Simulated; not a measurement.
**Collinear magnetic orders of DySi2Ir2**

Does DySi2Ir2 prefer parallel or opposed moments?

Main program and level: unnamed code; PBE with U = 6 eV on Dy f; plane-wave spin-polarised DFT, collinear, default PAW files, self-consistent single point.

Most raw output is cut from this account.

The database entry behind the starting cell has ideal inner coordinates that were not refined, so it need not match the best structure at ambient conditions.

In doubt: a part-filled 4f shell, where there is one, can sit in one of many states (steps 2, 4, 5, 6, 7), so energies may not be the lowest and differences between runs may mislead; couplings from runs with rigid moments are approximate, which bears on exchange couplings and what follows from them; derivatives with an open 4f shell can jump between states (in some of the runs), which bears on exchange couplings and what follows from them.

### 1. The structure

Symmetry: I4/mmm, No. 139, tetragonal system. The conventional cell has a = 4.045 Å, b = 4.045 Å, c = 9.907 Å, α = 90.00°, β = 90.00°, γ = 90.00°. Nearest to Dy lie 10 Si at 3.12 to 3.72 Å and 8 Ir at 3.20 Å. Nearest to Si lie 4 Ir at 2.37 Å and 1 Si at 2.48 Å and 5 Dy at 3.12 to 3.72 Å. Nearest to Ir lie 4 Si at 2.37 Å and 4 Ir at 2.86 Å and 4 Dy at 3.20 Å. Farther neighbours are not listed.

### 2. Order 1, typed as ferro +

The first start has every moment pointing the same way.

input.yaml reads:

```yaml
crystal:
  lattice:
    - [-2.0225, 2.0225, 4.9535]
    - [2.0225, -2.0225, 4.9535]
    - [2.0225, 2.0225, -4.9535]
  atoms:
    - { symbol: Dy, position: [0.0, 0.0, 0.0], spin: 5.0 }
    - { symbol: Si, position: [0.375, 0.375, 0.0] }
    - { symbol: Si, position: [0.625, 0.625, 0.0] }
    - { symbol: Ir, position: [0.75, 0.25, 0.5] }
    - { symbol: Ir, position: [0.25, 0.75, 0.5] }
magnetization:
  spin_polarized: true
kpoints:
  mp_grid: { grid: [12, 12, 12] }
hamiltonian:
  xc: pbe
  hubbard: { sites: [{ species: Dy, l: f, u_eff: 6.0 }] }
scf:
  occupations: { method: fermi_dirac, width: 0.15 }
checkpoint:
  write: ground.run
  compress: false
  write_wavefunctions: false
  write_every: 100000
```

The run is started by

```sh
$ dft run input.yaml --threads 4 --pin off --max-ram 8192MiB --backend cpu --events-out ev --progress --plain --runs-dir out
```

The job ended after 2.2 min (4 threads of Arm Neoverse V1, shared host; peak memory 1.7 GiB; 8.1 min of CPU time).

Site moment by atom:

```
atom  site moment (μB)
 Dy1              5.04
 Si2              0.00
 Si3              0.00
 Ir4             -0.01
 Ir5             -0.01
```

The run ends ferromagnetic, with moments up to 5.04 μB.

### 3. Start 2: antiferro q=(0,1/2,0) +−

Wavevectors q are in fractions of the reciprocal vectors of the first cell as typed.

Now an order with opposed moments, at the same cutoff and smearing.

To compare like with like, the orbital state of the lowest run so far is carried over.

The cell is doubled to 10 atoms to hold this order.

input.yaml reads:

```yaml
crystal:
  lattice:
    - [-2.0225, 2.0225, 4.9535]
    - [4.045, -4.045, 9.907]
    - [2.0225, 2.0225, -4.9535]
  atoms:
    - { symbol: Dy, position: [0.0, 0.0, 0.0], spin: 5.0 }
    - { symbol: Dy, position: [0.0, 0.5, 0.0], spin: -5.0 }
    - { symbol: Si, position: [0.375, 0.1875, 0.0] }
    - { symbol: Si, position: [0.375, 0.6875, 0.0] }
    - { symbol: Si, position: [0.625, 0.3125, 0.0] }
    - { symbol: Si, position: [0.625, 0.8125, 0.0] }
    - { symbol: Ir, position: [0.75, 0.125, 0.5] }
    - { symbol: Ir, position: [0.75, 0.625, 0.5] }
    - { symbol: Ir, position: [0.25, 0.375, 0.5] }
    - { symbol: Ir, position: [0.25, 0.875, 0.5] }
magnetization:
  spin_polarized: true
kpoints:
  mp_grid: { grid: [12, 6, 12] }
hamiltonian:
  xc: pbe
  hubbard:
    occupation_matrices:
      a0_more:
        matrix:
          - [0.9969, 0.0, 0.0, 0.0, 0.0, 0.0, 0.0]
          - [0.0, 0.996, 0.0, 0.0, 0.0, 0.0001, 0.0]
          - [0.0, 0.0, 0.996, 0.0, 0.0, 0.0, -0.0001]
          - [0.0, 0.0, 0.0, 0.996, 0.0, 0.0, 0.0]
          - [0.0, 0.0, 0.0, 0.0, 0.9962, 0.0, 0.0]
          - [0.0, 0.0001, 0.0, 0.0, 0.0, 0.9967, 0.0004]
          - [0.0, 0.0, -0.0001, 0.0, 0.0, 0.0004, 0.9967]
      a0_less:
        matrix:
          - [0.9973, 0.0, 0.0, 0.0, -0.0271, 0.0, 0.0]
          - [0.0, 0.0093, -0.0008, 0.0, 0.0, 0.0211, 0.0193]
          - [0.0, -0.0008, 0.0093, 0.0, 0.0, -0.0193, -0.0211]
          - [0.0, 0.0, 0.0, 0.0173, 0.0, 0.0, 0.0]
          - [-0.0271, 0.0, 0.0, 0.0, 0.0052, 0.0, 0.0]
          - [0.0, 0.0211, -0.0193, 0.0, 0.0, 0.5002, 0.4962]
          - [0.0, 0.0193, -0.0211, 0.0, 0.0, 0.4962, 0.5002]
    sites:
      - { site: 0, l: f, u_eff: 6.0, starting_ns: [{ spin: up, occupation_matrix: a0_more }, { spin: down, occupation_matrix: a0_less }] }
      - { site: 1, l: f, u_eff: 6.0, starting_ns: [{ spin: up, occupation_matrix: a0_less }, { spin: down, occupation_matrix: a0_more }] }
scf:
  occupations: { method: fermi_dirac, width: 0.15 }
  lower_state_search: "off"
checkpoint:
  write: ground.run
  compress: false
  write_wavefunctions: false
  write_every: 100000
```

Run time: 5.6 min. Hardware: 4 threads; peak memory 6.7 GiB.

The run was cut off at the time limit after its SCF loop had closed; no result of it is taken.

### 4. Start 3: antiferro q=(0,0,1/2) +−

The density is converged from the given moments; the state reached depends on that start.

The shells start from the occupation matrices of the lowest run so far, in the hope that the orders share one orbital state.

The cell is doubled to 10 atoms to hold this order.

input.yaml, the sections that differ from step 3:

```yaml
crystal:
  lattice:
    - [-2.0225, 2.0225, 4.9535]
    - [2.0225, -2.0225, 4.9535]
    - [4.045, 4.045, -9.907]
  atoms:
    - { symbol: Dy, position: [0.0, 0.0, 0.0], spin: 5.0 }
    - { symbol: Dy, position: [0.0, 0.0, 0.5], spin: -5.0 }
    - { symbol: Si, position: [0.375, 0.375, 0.0] }
    - { symbol: Si, position: [0.375, 0.375, 0.5] }
    - { symbol: Si, position: [0.625, 0.625, 0.0] }
    - { symbol: Si, position: [0.625, 0.625, 0.5] }
    - { symbol: Ir, position: [0.75, 0.25, 0.25] }
    - { symbol: Ir, position: [0.75, 0.25, 0.75] }
    - { symbol: Ir, position: [0.25, 0.75, 0.25] }
    - { symbol: Ir, position: [0.25, 0.75, 0.75] }
kpoints:
  mp_grid: { grid: [12, 12, 6] }
# magnetization, hamiltonian, scf, checkpoint: as in step 3
```

The job ended after 1.8 min (4 threads; peak memory 3 GiB).

Site moment by atom:

```
atom  site moment (μB)
 Dy1              5.06
 Dy2             -5.06
 Si3              0.00
 Si4              0.00
 Si5              0.00
 Si6              0.00
 Ir7              0.00
 Ir8              0.00
 Ir9              0.00
Ir10              0.00
```

The run ends antiferromagnetic, with moments up to 5.06 μB, 0.655 meV an atom below the first run in free energy.

### 5. Start 4: antiferro q=(1/2,1/2,1/2) +−

To compare like with like, the orbital state of the lowest run so far is carried over.

The cell is doubled to 10 atoms to hold this order.

This run holds the same structure in another cell (a 5.720 → 11.440 Å, b 5.720 → 9.907 Å, c 11.440 → 4.045 Å, α 138.6 → 90.0°, β 138.6 → 69.3°, γ 60.0 → 30.0°).

input.yaml reads:

```yaml
crystal:
  lattice:
    - [-4.045, 4.045, 9.907]
    - [0.0, 0.0, 9.907]
    - [0.0, 4.045, 0.0]
  atoms:
    - { symbol: Dy, position: [0.0, 0.0, 0.0], spin: 5.0 }
    - { symbol: Dy, position: [0.5, 0.0, 0.0], spin: -5.0 }
    - { symbol: Si, position: [0.0, 0.375, 0.0] }
    - { symbol: Si, position: [0.5, 0.375, 0.0] }
    - { symbol: Si, position: [0.0, 0.625, 0.0] }
    - { symbol: Si, position: [0.5, 0.625, 0.0] }
    - { symbol: Ir, position: [0.0, 0.25, 0.5] }
    - { symbol: Ir, position: [0.5, 0.25, 0.5] }
    - { symbol: Ir, position: [0.5, 0.75, 0.5] }
    - { symbol: Ir, position: [0.0, 0.75, 0.5] }
magnetization:
  spin_polarized: true
kpoints:
  mp_grid: { grid: [6, 12, 12] }
hamiltonian:
  xc: pbe
  hubbard:
    occupation_matrices:
      a0_more:
        matrix:
          - [0.9969, 0.0, 0.0, 0.0, 0.0, 0.0, 0.0]
          - [0.0, 0.996, 0.0, 0.0, 0.0, 0.0001, 0.0]
          - [0.0, 0.0, 0.996, 0.0, 0.0, 0.0, -0.0001]
          - [0.0, 0.0, 0.0, 0.996, 0.0, 0.0, 0.0]
          - [0.0, 0.0, 0.0, 0.0, 0.9962, 0.0, 0.0]
          - [0.0, 0.0001, 0.0, 0.0, 0.0, 0.9967, 0.0004]
          - [0.0, 0.0, -0.0001, 0.0, 0.0, 0.0004, 0.9967]
      a0_less:
        matrix:
          - [0.9972, 0.0, 0.0, 0.0, -0.0273, 0.0, 0.0]
          - [0.0, 0.0093, -0.0009, 0.0, 0.0, 0.0211, 0.0194]
          - [0.0, -0.0009, 0.0093, 0.0, 0.0, -0.0194, -0.0211]
          - [0.0, 0.0, 0.0, 0.0179, 0.0, 0.0, 0.0]
          - [-0.0273, 0.0, 0.0, 0.0, 0.0052, 0.0, 0.0]
          - [0.0, 0.0211, -0.0194, 0.0, 0.0, 0.5002, 0.4962]
          - [0.0, 0.0194, -0.0211, 0.0, 0.0, 0.4962, 0.5002]
    sites:
      - { site: 0, l: f, u_eff: 6.0, starting_ns: [{ spin: up, occupation_matrix: a0_more }, { spin: down, occupation_matrix: a0_less }] }
      - { site: 1, l: f, u_eff: 6.0, starting_ns: [{ spin: up, occupation_matrix: a0_less }, { spin: down, occupation_matrix: a0_more }] }
scf:
  occupations: { method: fermi_dirac, width: 0.15 }
  lower_state_search: "off"
checkpoint:
  write: ground.run
  compress: false
  write_wavefunctions: false
  write_every: 100000
```

Elapsed: 2 min, on 4 threads; peak memory 3 GiB.

The run ends antiferromagnetic, with moments up to 5.06 μB, 0.891 meV an atom below the first run in free energy.

### 6. Run 5 (antiferro q=(0,0,1/2) +−)

An open shell under U can end in several orbital states, so this order is run again from the occupation matrices of the lowest run so far.

input.yaml reads:

```yaml
crystal:
  lattice:
    - [-2.0225, 2.0225, 4.9535]
    - [2.0225, -2.0225, 4.9535]
    - [4.045, 4.045, -9.907]
  atoms:
    - { symbol: Dy, position: [0.0, 0.0, 0.0], spin: 5.0 }
    - { symbol: Dy, position: [0.0, 0.0, 0.5], spin: -5.0 }
    - { symbol: Si, position: [0.375, 0.375, 0.0] }
    - { symbol: Si, position: [0.375, 0.375, 0.5] }
    - { symbol: Si, position: [0.625, 0.625, 0.0] }
    - { symbol: Si, position: [0.625, 0.625, 0.5] }
    - { symbol: Ir, position: [0.75, 0.25, 0.25] }
    - { symbol: Ir, position: [0.75, 0.25, 0.75] }
    - { symbol: Ir, position: [0.25, 0.75, 0.25] }
    - { symbol: Ir, position: [0.25, 0.75, 0.75] }
magnetization:
  spin_polarized: true
kpoints:
  mp_grid: { grid: [12, 12, 6] }
hamiltonian:
  xc: pbe
  hubbard:
    occupation_matrices:
      a0_more:
        matrix:
          - [0.9969, 0.0, 0.0, 0.0, 0.0, 0.0, 0.0]
          - [0.0, 0.996, 0.0, 0.0, 0.0, 0.0001, 0.0]
          - [0.0, 0.0, 0.996, 0.0, 0.0, 0.0, -0.0001]
          - [0.0, 0.0, 0.0, 0.996, 0.0, 0.0, 0.0]
          - [0.0, 0.0, 0.0, 0.0, 0.9962, 0.0, 0.0]
          - [0.0, 0.0001, 0.0, 0.0, 0.0, 0.9967, 0.0004]
          - [0.0, 0.0, -0.0001, 0.0, 0.0, 0.0004, 0.9967]
      a0_less:
        matrix:
          - [0.9973, 0.0, 0.0, 0.0, -0.0271, 0.0, 0.0]
          - [0.0, 0.0093, -0.0008, 0.0, 0.0, 0.0212, 0.0193]
          - [0.0, -0.0008, 0.0093, 0.0, 0.0, -0.0193, -0.0212]
          - [0.0, 0.0, 0.0, 0.0187, 0.0, 0.0, 0.0]
          - [-0.0271, 0.0, 0.0, 0.0, 0.0052, 0.0, 0.0]
          - [0.0, 0.0212, -0.0193, 0.0, 0.0, 0.5001, 0.4962]
          - [0.0, 0.0193, -0.0212, 0.0, 0.0, 0.4962, 0.5001]
    sites:
      - { site: 0, l: f, u_eff: 6.0, starting_ns: [{ spin: up, occupation_matrix: a0_more }, { spin: down, occupation_matrix: a0_less }] }
      - { site: 1, l: f, u_eff: 6.0, starting_ns: [{ spin: up, occupation_matrix: a0_less }, { spin: down, occupation_matrix: a0_more }] }
scf:
  occupations: { method: fermi_dirac, width: 0.15 }
  lower_state_search: "off"
checkpoint:
  write: ground.run
  compress: false
  write_wavefunctions: false
  write_every: 100000
```

The job ended after 1.8 min (4 threads; peak memory 3 GiB).

The run ends antiferromagnetic, with moments up to 5.06 μB, 0.655 meV an atom below the first run in free energy.

It ends on the same state as the earlier run of this order.

### 7. Run 6 (ferro +)

The same order again, its shells started from the orbital state of the lowest run.

Edit input.yaml of step 6 so:

```diff
@@ -4,14 +4,9 @@
     - [2.0225, -2.0225, 4.9535]
-    - [4.045, 4.045, -9.907]
+    - [2.0225, 2.0225, -4.9535]
   atoms:
     - { symbol: Dy, position: [0.0, 0.0, 0.0], spin: 5.0 }
-    - { symbol: Dy, position: [0.0, 0.0, 0.5], spin: -5.0 }
     - { symbol: Si, position: [0.375, 0.375, 0.0] }
-    - { symbol: Si, position: [0.375, 0.375, 0.5] }
     - { symbol: Si, position: [0.625, 0.625, 0.0] }
-    - { symbol: Si, position: [0.625, 0.625, 0.5] }
-    - { symbol: Ir, position: [0.75, 0.25, 0.25] }
-    - { symbol: Ir, position: [0.75, 0.25, 0.75] }
-    - { symbol: Ir, position: [0.25, 0.75, 0.25] }
-    - { symbol: Ir, position: [0.25, 0.75, 0.75] }
+    - { symbol: Ir, position: [0.75, 0.25, 0.5] }
+    - { symbol: Ir, position: [0.25, 0.75, 0.5] }
 magnetization:
@@ -19,3 +14,3 @@
 kpoints:
-  mp_grid: { grid: [12, 12, 6] }
+  mp_grid: { grid: [12, 12, 12] }
 hamiltonian:
@@ -44,3 +39,2 @@
       - { site: 0, l: f, u_eff: 6.0, starting_ns: [{ spin: up, occupation_matrix: a0_more }, { spin: down, occupation_matrix: a0_less }] }
-      - { site: 1, l: f, u_eff: 6.0, starting_ns: [{ spin: up, occupation_matrix: a0_less }, { spin: down, occupation_matrix: a0_more }] }
 scf:
```

Elapsed: 82 s, on 4 threads; peak memory 1.7 GiB; 5.2 min of CPU time.

The run ends ferromagnetic, with moments up to 5.04 μB.

It ends on the same state as the earlier run of this order.

### 8. Ranking

Lowest of the starts tried; no proof of the ground state. Ranking, by row:

```
                 typed order        final state  order kept  energy over the lowest (meV an atom)  energy (meV a magnetic atom)  largest moment (μB)  net moment (μB a cell)  atoms
antiferro q=(1/2,1/2,1/2) +-  antiferromagnetic         yes                                     0                             0                5.058                       0     10
    antiferro q=(0,0,1/2) +-  antiferromagnetic         yes                                 0.236                         1.181                5.056                       0     10
                     ferro +      ferromagnetic         yes                                 0.891                         4.456                5.042                   5.072      5
```

### 9. Do the couplings give these energies?

Couplings from a run on the lowest state (rigid moments), the nearest shells, then any above a tenth of the largest J:

```
 pair  distance (Å)  mean J (meV)  range within the shell (meV)
Dy–Dy          4.04        -0.159                             0
Dy–Dy          5.72        -0.126                          0.32
Dy–Dy          8.09       0.00412                         0.035
Dy–Dy          9.04       0.00721                        0.0057
Dy–Dy          9.91        0.0118                        0.0096
```

With E = −Σ J e·e over ordered pairs, summed pair by pair out to 10.70 Å, the orders cost (meV a magnetic atom):

```
                 typed order  self-consistent  from the couplings
antiferro q=(1/2,1/2,1/2) +-              0.0                 0.0
    antiferro q=(0,0,1/2) +-              1.2                 0.8
                     ferro +              4.5                 3.7
```

### 10. Results

| Property | Result |
| --- | --- |
| lowest state found | antiferromagnetic (typed antiferro q=(1/2,1/2,1/2) +−) |
| largest site moment in that state | 5.06 μB |
| net moment a cell in that state | 0 μB |
| next state | antiferromagnetic, 1.18 meV a magnetic atom higher |

In words: Of the runs that finished, the antiferromagnetic state from the start «antiferro q=(1/2,1/2,1/2) +−» lies lowest, with moments up to 5.06 μB, 1.2 meV a magnetic atom below the next, another antiferromagnetic state. The two lowest states lie so close that the mesh, the functional or spin–orbit coupling could swap them. The moments on Dy change by no more than 1 % between the orders, so they keep their size. The couplings rank the orders as the self-consistent runs do; the largest miss is 0.800 meV, on an order at 4.46 meV. Not in the ranking, since the run did not finish: «antiferro q=(0,1/2,0) +−». These are free energies at a smearing of 0.15 eV; extrapolated to zero width the step to the next state is 1.53 meV a magnetic atom.

**Limits.** Only free energies at a smearing of 0.15 eV are compared; with states at the Fermi level the differences shift at zero width. Only 3 distinct end states were reached, which is no proof of the ground state: further patterns and wavevectors are not in the ranking. The cell is a database entry; whether it is the phase that this substance takes at low temperature was not checked, so the results belong to this structure alone. The program's own search for lower states was off in the run that this rests on. Open f shells have many stationary orbital fillings and no spin–orbit coupling acts here, so the state need not be the lowest and spin-only moments miss the orbital part.

[Logs and program files are shortened in this print: banners, set-up blocks, solver, clock and traceback lines can be left out without a mark of their own.]

[Logs are printed without paths, hosts, clocks, repeated set-up lines and the standing remarks that a program may print on its own settings, such as how far it seeks lower states.]

[Hosts, paths, dates, database ids (printed as entryN), source tags and the programs' standing remarks are cut or masked in the printed files.]

[Where a cell is said to come from a database of computed structures, the database is the Materials Project.]
